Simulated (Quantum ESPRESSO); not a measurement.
# AlAs under biaxial strain, [001] free, part 3 of 3

How do the gap, the valleys and the masses of AlAs change in a film strained to its substrate, grown along [001]? The cell was relaxed beforehand at this level; its volume lies 3.6 % over that of the starting entry.

Quantum ESPRESSO 7.5; DFT PBE, spin-orbit coupling, plane waves, PseudoDojo fully relativistic norm-conserving pseudopotentials, table fr-pbe-0.4-standard.

So far. Step 18 (Cell, strain +3 %): With a free strain of -2.87 %, built into this cell, the stress on the free axis is gone.

### 21. Band edges, strain +3 %

Input file bands.in:

```
&CONTROL
  verbosity = 'high'
  calculation = 'bands'
  prefix      = 'x'
  outdir      = './tmp'
  pseudo_dir  = './pseudo'
/
&SYSTEM
  nbnd = 34
  ibrav       = 0
  nat         = 2
  ntyp        = 2
  ecutwfc     = 84.0
  occupations = 'smearing'
  smearing    = 'gaussian'
  degauss     = 0.001
  noncolin    = .true.
  lspinorb    = .true.
/
&ELECTRONS
  diago_full_acc = .true.
  diago_thr_init = 1.0d-9
  conv_thr         = 1.0d-10
  mixing_beta      = 0.7
  electron_maxstep = 100
/
ATOMIC_SPECIES
 Al     26.9815  Al.upf
 As     74.9216  As.upf
CELL_PARAMETERS angstrom
     0.000000000    2.950100962    2.781937648
     2.950100962    0.000000000    2.781937648
     2.950100962    2.950100962    0.000000000
ATOMIC_POSITIONS crystal
 Al     0.000000000   0.000000000   0.000000000
 As     0.750000000   0.750000000   0.750000000
K_POINTS crystal
 212
   0.000000000  0.500000000  0.500000000 1
   0.000000000  0.518780926  0.518780926 1
   0.018780926  0.500000000  0.518780926 1
   0.017710365  0.517710365  0.500000000 1
   0.013280120  0.513280120  0.526560240 1
  -0.013280120  0.513280120  0.500000000 1
   0.012523119  0.525803239  0.513280120 1
  -0.012523119  0.500757001  0.513280120 1
      [... 204 more points cut here ...]
```

Started as:

```
OMP_NUM_THREADS=1 mpirun -n 4 pw.x -nk 4 -in bands.in > bands.out
```

Elapsed: 1.9 min, on 4 MPI ranks of Intel Xeon at 2.80GHz (Skylake/Cascade Lake), shared host; peak memory 0.12 GiB.

The run was cut off at its time limit.

### 22. Band edges, strain -3 %

Input file bands.in:

```
&CONTROL
  verbosity = 'high'
  calculation = 'bands'
  prefix      = 'x'
  outdir      = './tmp'
  pseudo_dir  = './pseudo'
/
&SYSTEM
  nbnd = 34
  ibrav       = 0
  nat         = 2
  ntyp        = 2
  ecutwfc     = 84.0
  occupations = 'smearing'
  smearing    = 'gaussian'
  degauss     = 0.001
  noncolin    = .true.
  lspinorb    = .true.
/
&ELECTRONS
  diago_full_acc = .true.
  diago_thr_init = 1.0d-9
  conv_thr         = 1.0d-10
  mixing_beta      = 0.7
  electron_maxstep = 100
/
ATOMIC_SPECIES
 Al     26.9815  Al.upf
 As     74.9216  As.upf
CELL_PARAMETERS angstrom
     0.000000000    2.778250420    2.942985011
     2.778250420    0.000000000    2.942985011
     2.778250420    2.778250420    0.000000000
ATOMIC_POSITIONS crystal
 Al     0.000000000   0.000000000   0.000000000
 As     0.750000000   0.750000000   0.750000000
K_POINTS crystal
 265
   0.000000000  0.500000000  0.500000000 1
   0.000000000  0.517686892  0.517686892 1
   0.017686892  0.500000000  0.517686892 1
   0.018735624  0.518735624  0.500000000 1
   0.012506521  0.512506521  0.525013042 1
  -0.012506521  0.512506521  0.500000000 1
   0.013248087  0.525754608  0.512506521 1
  -0.013248087  0.499258434  0.512506521 1
      [... 257 more points cut here ...]
```

Elapsed: 7.3 min, on 4 MPI ranks; peak memory 0.12 GiB.

The run was cut off at its time limit.

### 23. Bands along a path

Input file bands.in:

```
&CONTROL
  verbosity = 'high'
  calculation = 'bands'
  prefix      = 'x'
  outdir      = './tmp'
  pseudo_dir  = './pseudo'
/
&SYSTEM
  nbnd = 34
  ibrav       = 0
  nat         = 2
  ntyp        = 2
  ecutwfc     = 84.0
  occupations = 'smearing'
  smearing    = 'gaussian'
  degauss     = 0.001
  noncolin    = .true.
  lspinorb    = .true.
/
&ELECTRONS
  diago_full_acc = .true.
  diago_thr_init = 1.0d-9
  conv_thr         = 1.0d-10
  mixing_beta      = 0.7
  electron_maxstep = 100
/
ATOMIC_SPECIES
 Al     26.9815  Al.upf
 As     74.9216  As.upf
CELL_PARAMETERS angstrom
     0.000000000    2.950100962    2.781937648
     2.950100962    0.000000000    2.781937648
     2.950100962    2.950100962    0.000000000
ATOMIC_POSITIONS crystal
 Al     0.000000000   0.000000000   0.000000000
 As     0.750000000   0.750000000   0.750000000
K_POINTS crystal
 76
   0.000000000  0.000000000  0.000000000 1
   0.000000000  0.062500000  0.062500000 1
   0.000000000  0.125000000  0.125000000 1
   0.000000000  0.187500000  0.187500000 1
   0.000000000  0.250000000  0.250000000 1
   0.000000000  0.312500000  0.312500000 1
   0.000000000  0.375000000  0.375000000 1
   0.000000000  0.437500000  0.437500000 1
      [... 68 more points cut here ...]
```

Wall time 71 s (4 MPI ranks); peak memory 0.12 GiB.

The run was cut off at its time limit.

### 24. Band edges, strain +3 %

bands.in, as its differences from that of step 23:

```diff
@@ -37,11 +37,11 @@
 K_POINTS crystal
- 76
-   0.000000000  0.000000000  0.000000000 1
-   0.000000000  0.062500000  0.062500000 1
-   0.000000000  0.125000000  0.125000000 1
-   0.000000000  0.187500000  0.187500000 1
-   0.000000000  0.250000000  0.250000000 1
-   0.000000000  0.312500000  0.312500000 1
-   0.000000000  0.375000000  0.375000000 1
-   0.000000000  0.437500000  0.437500000 1
-      [... 68 more points cut here ...]
+ 212
+   0.000000000  0.500000000  0.500000000 1
+   0.000000000  0.518780926  0.518780926 1
+   0.018780926  0.500000000  0.518780926 1
+   0.017710365  0.517710365  0.500000000 1
+   0.013280120  0.513280120  0.526560240 1
+  -0.013280120  0.513280120  0.500000000 1
+   0.012523119  0.525803239  0.513280120 1
+  -0.012523119  0.500757001  0.513280120 1
+      [... 204 more points cut here ...]
```

The job ended after 1.9 min (4 MPI ranks; peak memory 0.12 GiB).

The run was cut off at its time limit.

### 25. Outcome

```
strain -2 %   : gap 1.232 eV, electron conductivity mass 0.325 mₑ
strain -1 %   : gap 1.317 eV, electron conductivity mass 0.323 mₑ
strain -0.5 % : gap 1.357 eV, electron conductivity mass 0.322 mₑ
strain +0 %   : gap 1.398 eV, electron conductivity mass 0.321 mₑ
strain +0.5 % : gap 1.361 eV, electron conductivity mass 0.327 mₑ
strain +1 %   : gap 1.322 eV, electron conductivity mass 0.333 mₑ
strain +2 %   : gap 1.242 eV, electron conductivity mass 0.347 mₑ
```

**Reading.** Under compression the gap changes by -83 meV for each per cent of compression (line through 4 points, worst residual 1 meV). Under tension the gap changes by -78 meV for each per cent of tension (line through 4 points, worst residual 1 meV). At small strain the free axis responds with -0.94 times the imposed strain, which is −2C12/C11 in a cubic crystal. The strain splits the valence top: the next level lies 58 meV below it at -1 % and 66 meV below it at +1 %. The structure type is kept, and no dislocations or phase changes relieve the strain. The electron mass in the table averages three directions; which valleys are lowest decides the masses in and across the plane. Masses in the series are curvatures where the edge is a single band and thermal averages where it is degenerate or crowded, so they are not all alike in kind. Semilocal functionals usually give gaps that are too small, and light masses that are too light along with them.

[Launcher and loader lines and one remark on files are left out of these logs.]

[Logs are printed without paths, hosts, clocks, repeated set-up lines and the standing remarks that a program may print on its own settings, such as how far it seeks lower states.]

[Hosts, paths, dates, database ids (printed as entryN), source tags and the programs' standing remarks are cut or masked in the printed files.]
